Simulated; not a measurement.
# Electron–phonon renormalisation of the gap of C (Diamond)

Aim: by how much do lattice vibrations shift the gap of C (Diamond) at 0 K and on heating?

Main program and level: unnamed code; DFT PBE, scalar-relativistic, plane waves, PAW.

The experiments to compare with:

For C, diamond (bulk crystal), “Strain broadening of the 1042-nm zero-phonon line of the NV- center in diamond: a promising spectroscopic tool for defect tomography” (2017, arxiv:1701.05631) quotes earlier work: bulk modulus (bulk modulus of diamond, quoted experimental value) 443 GPa [passing remark in the paper's DFT part; literature experimental value with no source or …].

For C, diamond (mosaic (100) single crystal grown by microwave plasma CVD with nitrogen addition, plasma-assisted polished area), “Damage-free highly efficient plasma-assisted polishing of a 20-mm square large mosaic single crystal diamond substrate” (2020, pmc:7655941) gives, by confocal micro-Raman, 532 nm excitation: Raman mode (first-order diamond Raman line (zone-centre optical phonon), average …) 1332.9 cm⁻¹ [average over several points on polished mosaic CVD crystal; slightly shifted and …].

## (1) The structure

Symmetry: Fd-3m, No. 227, cubic system. Conventional cell: a = 3.567 Å, b = 3.567 Å, c = 3.567 Å, α = 90.00°, β = 90.00°, γ = 90.00°. C has 4 C at 1.54 Å nearest.

Structure file:

```cif
data_structure
_symmetry_space_group_name_H-M 'P 1'
_symmetry_Int_Tables_number 1
_cell_length_a 2.5221
_cell_length_b 2.5221
_cell_length_c 2.5221
_cell_angle_alpha 60.000
_cell_angle_beta 60.000
_cell_angle_gamma 60.000
_cell_volume 11.34
loop_
_atom_site_label
_atom_site_type_symbol
_atom_site_fract_x
_atom_site_fract_y
_atom_site_fract_z
_atom_site_occupancy
C1 C 0.50000 0.50000 0.50000 1
C2 C 0.75000 0.75000 0.75000 1
```

## (2) The cell as tabulated

The cell keeps its given size, so that the results do not carry the functional's error in volume. Symmetry or small forces leave the ions in place.

input.yaml reads:

```yaml
crystal:
  lattice:
    - [0.0, 1.78337, 1.78337]
    - [1.78337, 0.0, 1.78337]
    - [1.78337, 1.78337, 0.0]
  atoms:
    - { symbol: C, position: [0.5, 0.5, 0.5] }
    - { symbol: C, position: [0.75, 0.75, 0.75] }
kpoints:
  mp_grid: { grid: [12, 12, 12] }
hamiltonian:
  xc: pbe
scf:
  occupations: { method: gaussian, width: 0.02 }
output:
  forces: true
  stress: true
  eigenvalues: true
  populations: true
  write_density: true
  write_potential: true
  elf: true
  volumetric_format: npy
```

Run with:

```
> dft run input.yaml --threads 8 --pin off --max-ram 16384MiB --backend cpu --events-out ev --progress --plain --runs-dir out
```

Numbers of over 12 decimals in the logs are rounded to 6 here.

The log of the run:

```text
Engine: dft, aarch64-unknown-linux-gnu
Pseudopotentials: kind: paw
Pseudopotential: C, paw, valence charge 4, recommended cutoff 420 eV (normal), C.paw
Functional definition: PBE
  parameter kappa = 0.804
  parameter beta = 0.066725
  exchange = pbe_x(kappa = kappa, mu = beta*pi^2/3)
  correlation = pbe_c(beta = beta)
Crystal: 2 atoms, lattice volume = 11.344 Å³
Basis set: ecut = 420 eV, 229 PW (Γ), exchange–correlation on 36×36×36 points (8 copies of the dense FFT grid, shifted against one another)
Bands: 8, of which v1, the nominal top of the filled ones, is band 4 counted from 1 (3 counted from 0)
Symmetry: 48 space group operations
Space group: Fd-3m (ITA 227), of the structure as read, at distance tolerance 2.2e-5 Å
k-points: 72 of 1728
Non-local potential: C, projectors of the file, l = 0: 2, l = 1: 2, l = 2: 1
PAW form: soft (Blöchl's): semilocal exchange-correlation on the pseudo side does not see the compensation charge
PAW one-centre angular grid: C, 110 points (default); XC on 64 Gauss nodes
Initial density: superposition of atomic densities (neutral atoms: chi_scale 0, normalization atom), corrected by the library's trained network
Initial wavefunctions: pseudopotential atomic-orbital guess
Functional: x = pbe(κ = 0.804, μ = 0.219515), c = pbe(β = 0.066725)
SCF iter   1: F=—  HF=-501.615430 eV  |F-HF|=—  |Δ(HF+E_count)|=         —  Δρ=1.75e-3  dr2=9.13e-5  ethr=1.77e-3  ⟨swp⟩=5.2  Hψ=3782  notcnv=0
preconditioner: auto → none  [insulator: Δε(μ)=4.168 eV  Ē_g=19.631 eV  σ=0.020 eV  W_gap=1.00  n_scr=0 (ndim 8)  ℏωp=31.2 eV  f_vac=0.000  D(μ)=0.00/eV (n_scr^D=0)  ε∞_Penn≈3.5]
SCF iter   2: F=—  HF=-501.615532 eV  |F-HF|=—  |Δ(HF+E_count)|=   1.02e-4  Δρ=9.02e-4  dr2=2.51e-5  ethr=1.14e-6  ⟨swp⟩=2.0  Hψ=1416  notcnv=0
SCF iter   3: F=—  HF=-501.615584 eV  |F-HF|=—  |Δ(HF+E_count)|=   5.22e-5  Δρ=1.37e-4  dr2=1.37e-6  ethr=3.13e-7  ⟨swp⟩=2.1  Hψ=856  notcnv=0
SCF iter   4: F=—  HF=-501.615583 eV  |F-HF|=—  |Δ(HF+E_count)|=   4.57e-7  Δρ=6.20e-5  dr2=2.45e-7  ethr=1.71e-8  ⟨swp⟩=1.2  Hψ=603  notcnv=0
iter 5 did not close the SCF: its close was put off for the readings that it lacked (scf_convergence_deferred on its scf_iter line)
SCF iter   5: F=-501.615583 eV  HF=-501.615583 eV  |F-HF|=3.21e-11  |Δ(HF+E_count)|=   2.83e-8  Δρ=4.44e-6  dr2=9.43e-10  ethr=3.07e-9  ⟨swp⟩=2.4  Hψ=855  notcnv=0
SCF iter   6: F=-501.615583 eV  HF=-501.615583 eV  |F-HF|=7.50e-12  |Δ(HF+E_count)|=  1.93e-12  Δρ=5.27e-7  dr2=9.46e-12  ethr=1.18e-11  ⟨swp⟩=4.0  Hψ=2458  notcnv=0
SCF 1 converged in 6 iterations: F = -501.615583 eV  dr2 = 9.46e-12
  greatest PAW one-centre occupation: 0.644 electrons in one spin orbital (limit 2), on the C atom at site 1 (counted from 0), in its partial waves of l = 0
SCF converged after 6 iterations
Free energy (F): -501.615583 eV
Harris-Foulkes:  -501.615583 eV  (|F-HF|=7.50e-12)
Internal energy: -501.615583 eV  (E = F + TS)
E sigma→0 (E₀):  -501.615583 eV
Fermi energy:    15.396530 eV
--- Per-component energies (eV) ---
  E_band       = 34.706559
  E_kinetic    = 184.534973
  E_local      = -122.400467  (includes V_loc(G=0)·N_el)
  E_nonlocal   = 53.317823
  E_hartree    = 26.768520
  E_xc         = -97.431163
  E_vxc        = -120.956786  (∫ρ·V_xc dr)
  E_paw        = -198.443923  (= ΣΔE_a)
  E_vpaw       = -13.326027  (= ΣTr[D̂ρ^β])
  E_aug_tail   = 0.000018  (compensation charges beyond the density's cutoff)
  E_ewald      = -347.961363
  E_smearing   = -0.000000  (= −TS)
  E_closure    = -0.000000  (closes the sum)
  Σ components = -501.615583   (vs F -501.615583, Δ=0.00e0)
--- Forces (eV/Å), atoms counted from 1 ---
  atom   1  C     -0.00000000    -0.00000000     0.00000000
  atom   2  C      0.00000000    -0.00000000    -0.00000000
  max |Σ_I F_I| component: 7.40e-17 eV/Å
--- Stress (GPa, compression-positive) ---
        1.781815      -0.000000      -0.000000
        0.000000       1.781815      -0.000000
       -0.000000       0.000000       1.781815
  P = ⅓ Tr σ = 1.7818 GPa (17.818 kbar)
--- Band table (eV; the first three rows and the last of 72) ---
  k-point 0: bands = ["-8.1626", "13.3165", "13.3165", "13.3165", "18.9104", "18.9104", "18.9104", "26.5945"]
  k-point 1: bands = ["-7.9703", "12.0887", "12.9927", "12.9927", "19.3331", "19.3331", "19.6249", "26.7612"]
  k-point 2: bands = ["-7.3960", "9.5581", "12.2903", "12.2903", "20.2512", "20.2512", "20.7088", "27.2417"]
  k-point 71: bands = ["1.3396", "1.3396", "4.9892", "4.9892", "23.9396", "23.9396", "25.6201", "25.6201"]
--- Löwdin populations: 2 sites ---
  site symbol       q [e]
     0      C      3.9861
     1      C      3.9861
  spilling = 0.003486 (of n_electrons = 8.000000)
```

Elapsed: 0.22 s, on 8 threads of Arm Neoverse V2, shared host; peak memory 0.25 GiB; 0.8 s of CPU time.

This step gave:

| Property | Result |
| --- | --- |
| free energy | -501.6156 eV |
| pressure | 1.782 GPa |
| energy per atom | -250.8078 eV |
| volume per atom | 5.672 Å³/atom |
| VBM k | 0, 0, 0 |
| CBM k | 0, 0.3333, 0.3333 |
| gap on the ground-state mesh | 4.160 eV |
| direct gap on the ground-state mesh | 5.594 eV |

Electrostatic potential energy in the ac plane of a cell with a along [110], b along [-110] and c along [001] of the cube at fractional y = 0.000, with atoms of C within 0.2 Å of it. With pseudopotentials it is smooth inside the atoms' cores, unlike the true potential.

Values in eV, 9 rows by 14 columns, each cell a mean:
```
-49 -19   8  13  12  -2 -39 -49 -19   8  13  12  -2 -39
 -4   6  12  14  14  10   0  -4   6  12  14  14  10   0
 12  13  14  14  14  14  13  12  13  14  14  14  14  13
 14  14  14  13  14  14  14  14  14  14  13  14  14  14
 14  13  10   6   8  12  14  14  13  10   6   8  12  14
 13   9 -11 -34 -24   3  12  13   9 -11 -34 -24   3  12
  9   4 -31 -61 -50  -8   9   9   4 -31 -61 -50  -8   9
-21  -6 -14 -38 -27  -4 -15 -21  -6 -14 -38 -27  -4 -15
-59 -27   3   3   4  -8 -49 -59 -27   3   3   4  -8 -49
```
Columns run along a (5.0 Å; values clipped at the 3rd and 97th percentile), rows up along c (3.6 Å), edges of the conventional cell, whose origin can differ from the input's. Atoms in or near the plane, at fractional coordinates: C at (0.00, 0.00), C at (0.50, 0.00), C at (0.25, 0.25), C at (0.75, 0.25).

ELF in the ac plane of a cell with a along [110], b along [-110] and c along [001] of the cube at fractional y = 0.000, with atoms of C within 0.2 Å of it. It is the smooth field of the valence electrons, not physical close to the nuclei.

Ten even steps from '0' (0.03) to '9' (0.90), each cell a mean:
```
35423533542353
64100356410035
21000022100002
00011000001100
01354200135420
13544421354442
57513765751376
69857986985798
27867842786784
```
Columns run along a (5.0 Å), rows up along c (3.6 Å), edges of the conventional cell, whose origin can differ from the input's. Atoms in or near the plane, at fractional coordinates: C at (0.00, 0.00), C at (0.50, 0.00), C at (0.25, 0.25), C at (0.75, 0.25).

Valence density in the ac plane of a cell with a along [110], b along [-110] and c along [001] of the cube at fractional y = 0.000, with atoms of C within 0.2 Å of it. It is the smooth field of the valence electrons, not physical close to the nuclei.

Ten even steps from '_' (0.1 e/Å³) to '@' (1.8 e/Å³), each cell a mean:
```
@@++::....==##@@++::....==##
==::______..====::______..==
..__________....__________..
____________________________
____..--::..______..--::..__
__..++##**--____..++##**--__
::==%%@@@@**--::==%%@@@@**--
##%%@@%%@@%%####%%@@%%@@%%##
@@@@++====##@@@@@@++====##@@
```
Columns run along a (5.0 Å), rows up along c (3.6 Å), edges of the conventional cell, whose origin can differ from the input's. Atoms in or near the plane, at fractional coordinates: C at (0.00, 0.00), C at (0.50, 0.00), C at (0.25, 0.25), C at (0.75, 0.25).

## (3) Effective masses

Central differences along 13 directions give the curvature at each extremum. Two step lengths are used, which the caption names.

input.yaml, the sections that differ from step 2:

```yaml
scf:
  occupations: { method: gaussian, width: 0.01 }
  n_extra_bands: 8
output:
  eigenvalues: true
  eigenstates:
    kpoints:
      - [0.0, 0.362899977, 0.362899977]
      - [0.0, 0.365170635, 0.365170635]
      - [0.002270657, 0.362899977, 0.365170635]
      - [0.002270657, 0.365170635, 0.362899977]
      - [0.001605597, 0.364505574, 0.366111172]
      - [-0.001605597, 0.364505574, 0.362899977]
      - [0.001605597, 0.366111172, 0.364505574]
      - [-0.001605597, 0.362899977, 0.364505574]
      [... 98 more points cut here ...]
checkpoint:
  read: start.run
  write: ck
  compress: false
  write_wavefunctions: false
  write_every: 100000
# crystal, kpoints, hamiltonian: as in step 2
```

The log of the run:

```text
Warning: checkpoint.read: basis.xc_grid differs: saved 2, current 1 (points along each axis for each point of the dense box; where the key is left out runs that use forces, runs that use the stress, dielectric runs by a finite field, finite-displacement phonons, runs of phonons.displacement_patterns under a GGA or a meta-GGA, phonons by method: dfpt, dielectric runs by the response, runs on support functions, runs on [...]
[...]
Crystal: 2 atoms, lattice volume = 11.344 Å³
Basis set: ecut = 420 eV, 229 PW (Γ)
Bands: 12, of which v1, the nominal top of the filled ones, is band 4 counted from 1 (3 counted from 0)
Symmetry: 48 space group operations
[...]
k-points: 72 of 1728
[...]
iter 1 solved again at ethr=7.71e-8 eV; its pass at ethr=3.10e-3 eV (dr2=6.17e-6 eV) is discarded
SCF iter   1: F=—  HF=-501.615582 eV  |F-HF|=—  |Δ(HF+E_count)|=         —  Δρ=7.38e-7  dr2=1.42e-11  ethr=7.71e-8  ⟨swp⟩=3.0  Hψ=7027  notcnv=0
eigensolver tolerance schedule: the retry pair's looser diagonalisation over-reported the residual by 433395.90 of it (diagonalisation noise at an unbounded share of the residual, at the tolerance the schedule requests for it); recorded, not acted on — ethr = c·dr2/N_el stays at c = 1.0e-1
[...]
SCF iter   6: F=-501.615582 eV  HF=-501.615582 eV  |F-HF|=5.68e-14  |Δ(HF+E_count)|=  5.68e-14  Δρ=4.89e-10  dr2=5.22e-18  ethr=1.00e-12  ⟨swp⟩=1.0  Hψ=2016  notcnv=0
SCF 1 converged in 6 iterations: F = -501.615582 eV  dr2 = 5.22e-18
[...]
NSCF: frozen V_eff on 106 k-points
SCF converged after 6 iterations
Free energy (F): -501.615582 eV
[...]
Internal energy: -501.615582 eV  (E = F + TS)
E sigma→0 (E₀):  -501.615582 eV
Fermi energy:    15.396557 eV
[...]
--- Band table (eV; the first three rows and the last of 72) ---
  k-point 0: bands = [-8.1626, 13.3165, 13.3165, 13.3165, 18.9104, 18.9104, 18.9104, 26.5945, ... 4 higher]
  k-point 1: bands = [-7.9703, 12.0887, 12.9927, 12.9927, 19.3331, 19.3331, 19.6249, 26.7612, ... 4 higher]
  k-point 2: bands = [-7.3960, 9.5581, 12.2903, 12.2903, 20.2512, 20.2512, 20.7088, 27.2417, ... 4 higher]
  k-point 71: bands = [1.3396, 1.3396, 4.9892, 4.9892, 23.9396, 23.9396, 25.6201, 25.6201, ... 4 higher]
```

It took 0.3 s on 8 threads; peak memory 0.24 GiB; 1.2 s of CPU time.

This step gave:

```
gap                             : 4.136 eV
least direct gap at the extrema : 5.594 eV
```

Principal masses from central differences at 0.008 and 0.03 1/Å; none where several bands meet, where no mass tensor could be fitted or where the gap at the point is too small for a parabola. Band extrema:

| band | point | k1 | k2 | k3 | valleys in the zone | degeneracy | E - E_VBM (eV) | direct gap there (eV) | m1 (m_e) | m2 (m_e) | m3 (m_e) | DOS mass of one valley (m_e) | conductivity mass (m_e) | non-parabolicity (1/eV) |
| --- | --- | --- | --- | --- | --- | --- | --- | --- | --- | --- | --- | --- | --- | --- |
| conduction | Γ-X 0.73 | 0 | 0.3629 | 0.3629 | 6 | 1 | 4.136 | 9.769 | 0.289 | 0.289 | 1.64 | 0.516 | 0.399 | - |
| valence | Γ | 0 | 0 | 0 | 1 | 3 | 0 | 5.594 | - | - | - | - | - | - |

Cartesian directions of the cell. Directional masses, by row:

| band | point | branch from the edge | offset from the edge (eV) | m along 100 (m_e) | m along 010 (m_e) | m along 001 (m_e) | m along 110 (m_e) | m along 101 (m_e) | m along 011 (m_e) | m along 111 (m_e) |
| --- | --- | --- | --- | --- | --- | --- | --- | --- | --- | --- |
| conduction | Γ-X 0.73 | 1 | 0 | 1.64 | 0.289 | 0.289 | 0.492 | 0.492 | 0.289 | 0.399 |
| valence | Γ | 1 | 0 | 0.514 | 0.514 | 0.514 | 2.1 | 2.1 | 2.1 | 0.691 |
| valence | Γ | 2 | 0 | 0.295 | 0.295 | 0.295 | 0.295 | 0.295 | 0.295 | 0.691 |
| valence | Γ | 3 | 0 | 0.295 | 0.295 | 0.295 | 0.206 | 0.206 | 0.206 | 0.171 |

Band alignment, in eV, zero at the valence-band maximum:

|  | energy (eV) |
| --- | --- |
| conduction Γ-X 0.73 | 4.14 |
| valence Γ | 0.00 |
| valence Γ | 0.00 |
| valence Γ | 0.00 |

The refined gap is 4.136 eV, 24 meV under the value on the ground-state mesh, which misses an extremum. The valence top is threefold here, which spin–orbit coupling would split.

## (4) Zone-centre phonons and dielectric response

Polar scattering is set by the two dielectric constants and the longitudinal optical modes, which linear response at the zone centre gives.

input.yaml, the sections that differ from step 3:

```yaml
scf:
  occupations: { method: fixed }
output:
  eigenvalues: true
phonons:
  method: dfpt
  dielectric: true
  rigid_motions: translations
# crystal, kpoints, hamiltonian: as in step 3
# checkpoint: removed
```

The log of the run:

```text
[...]
Crystal: 2 atoms, lattice volume = 11.344 Å³
Basis set: ecut = 420 eV, 229 PW (Γ), exchange–correlation on 40×40×40 points (8 copies of the dense FFT grid, shifted against one another)
Bands: 8, of which v1, the nominal top of the filled ones, is band 4 counted from 1 (3 counted from 0)
Symmetry: 48 space group operations
k-points: 280 of 1728 (irreducible under 4 space group operations, time reversal used)
[...]
SCF iter   1: F=—  HF=-501.615467 eV  |F-HF|=—  |Δ(HF+E_count)|=         —  Δρ=1.77e-3  dr2=9.60e-5  ethr=1.77e-3  ⟨swp⟩=3.9  Hψ=13223  notcnv=0  defer=453
[...]
SCF iter   6: F=-501.615583 eV  HF=-501.615583 eV  |F-HF|=6.14e-12  |Δ(HF+E_count)|=  1.38e-10  Δρ=6.76e-7  dr2=3.08e-11  ethr=1.25e-12  ⟨swp⟩=5.2  Hψ=13274  notcnv=0
SCF 1 converged in 6 iterations: F = -501.615583 eV  dr2 = 3.08e-11
[...]
DFPT response loops at Γ: preconditioner auto → none (the input reference at scf.mixing.eps_inf says where Resta's filter doesn't serve); β = 0.50; Broyden in place of MSR1
── the response to a field inside a basis, on 12×12×12 k-points: an SCF that follows is theirs, and a resumed run solves both again ──
Bands: 5, of which v1, the nominal top of the filled ones, is band 4 counted from 1 (3 counted from 0)
k-points: 182 of 1728 (irreducible under 12 space group operations)
[...]
Eigensolver: Dense (182 Hₖ)
SCF iter   1: F=—  HF=-501.620020 eV  |F-HF|=—  |Δ(HF+E_count)|=         —  Δρ=7.92e-4  dr2=1.04e-5  ethr=1.00e-1
[...]
SCF iter   3: F=-501.620032 eV  HF=-501.620032 eV  |F-HF|=1.53e-8  |Δ(HF+E_count)|=   3.69e-6  Δρ=2.28e-5  dr2=8.96e-9  ethr=2.93e-8
SCF 1 converged in 3 iterations: F = -501.620032 eV  dr2 = 8.96e-9
[...]
SCF converged after 6 iterations
Free energy (F): -501.615583 eV
[...]
Internal energy: -501.615583 eV  (E = F + TS)
E sigma→0 (E₀):  -501.615583 eV
Fermi energy:    13.316472 eV
[...]
--- Band table (eV; the first three rows and the last of 280) ---
[...]
--- Phonons (Γ-DFPT): 1 representative perturbation + reference, on 280 of 1728 k-points (Σ response iterations 3) ---
  k mesh reduced under 4 symmetry operations, with k and −k counted as one. Each operation leaves every solved perturbation unchanged. A smaller set is not considered because the run solves the response to a homogeneous field
  ASR residual: 1.933e-4 → 0.000e0 eV/Å²; symmetrization residual: 4.974e-14 eV/Å²
  ASR residual per site (eV/Å²): 1.93e-4 1.93e-4
  Γ frequencies (cm⁻¹): 0.00 0.00 0.00 1295.19 1295.19 1295.19
  ε∞ (high-frequency dielectric tensor):
        5.843967     0.000000    -0.000000
        0.000000     5.843967     0.000000
       -0.000000     0.000000     5.843967
  ε⁰ (static dielectric tensor: ions relaxed, cell fixed):
        5.843967     0.000000    -0.000000
        0.000000     5.843967     0.000000
       -0.000000     0.000000     5.843967
  ε⁰ − ε∞ (ionic part):
        0.000000     0.000000    -0.000000
        0.000000     0.000000    -0.000000
       -0.000000    -0.000000     0.000000
  softest optical mode at Γ: 1295.19 cm⁻¹; the repairs (sum rule, projections) moved no ω² at Γ by more than (2.09 cm⁻¹)²
  Born effective charges Z* (e; rows j = field, columns β = displacement):
    site 0:
         0.00000   -0.00000   -0.00000
        -0.00000    0.00000   -0.00000
         0.00000    0.00000    0.00000
    site 1:
         0.00000    0.00000    0.00000
         0.00000    0.00000    0.00000
        -0.00000   -0.00000    0.00000
  Z* charge neutrality: 6.356e-4 e pre-enforcement
  solved inside a basis spanned on kpoints, on 12×12×12 k-points, its susceptibility summed on 16×16×16: ε∞ is read to err by 1.6e-2, Z* by 4.5e-3 e (field_mesh: kpoints solves on kpoints)
  optical modes at Γ without the LO–TO term, one row a degenerate level:
      ω (cm⁻¹)  modes    IR ((D/Å)²/amu)
       1295.19      3             0.0000
  optical modes at Γ + LO–TO along q̂ = [1.0000, 0.0000, 0.0000]:
      ω (cm⁻¹)  modes    IR ((D/Å)²/amu)
       1295.19      3             0.0000
  optical modes at Γ + LO–TO along q̂ = [0.0000, 1.0000, 0.0000]:
      ω (cm⁻¹)  modes    IR ((D/Å)²/amu)
       1295.19      3             0.0000
  optical modes at Γ + LO–TO along q̂ = [0.0000, 0.0000, 1.0000]:
      ω (cm⁻¹)  modes    IR ((D/Å)²/amu)
       1295.19      3             0.0000
```

Elapsed: 3.5 s, on 8 threads; peak memory 0.46 GiB.

Numbers from this step:

```
CBM k         : 0.3333, 0, 0.3333
Γ frequencies : 0, 0, 0, 1295, 1295, 1295 cm⁻¹ (negative: imaginary), no LO-TO term
point group   : m-3m
```

ε∞:

```
5.84 0.00 0.00
0.00 5.84 0.00
0.00 0.00 5.84
```

ε₀ (ions relaxed, fixed cell):

```
5.84 0.00 0.00
0.00 5.84 0.00
0.00 0.00 5.84
```

The Born charge (rows field, columns displacement) vanishes on all sites.

Transverse modes. No line of the infrared spectrum has any intensity.

No LO-TO term; unit eigenvectors of the mass-weighted matrix. Modes at Γ:

| mode | frequency (cm⁻¹) | symmetry |
| --- | --- | --- |
| 1 | 0.0 | T1u |
| 2 | 0.0 | T1u |
| 3 | 0.0 | T1u |
| 4 | 1295.2 | T2g |
| 5 | 1295.2 | T2g |
| 6 | 1295.2 | T2g |

Displacements in mode 5 (1295.2 cm⁻¹), the largest set to 1:
```
C1   0.00  0.18 -1.00
C2   0.00 -0.18  1.00
```

The ions add nothing to the dielectric constant, as no mode carries a dipole.

[end of part 1 of 4]

[Launcher and loader lines and one remark on files are left out of these logs.]

[Logs are printed without paths, hosts, clocks, repeated set-up lines and the standing remarks that a program may print on its own settings, such as how far it seeks lower states.]

[Hosts, paths, dates, database ids (printed as entryN), source tags and the programs' standing remarks are cut or masked in the printed files.]
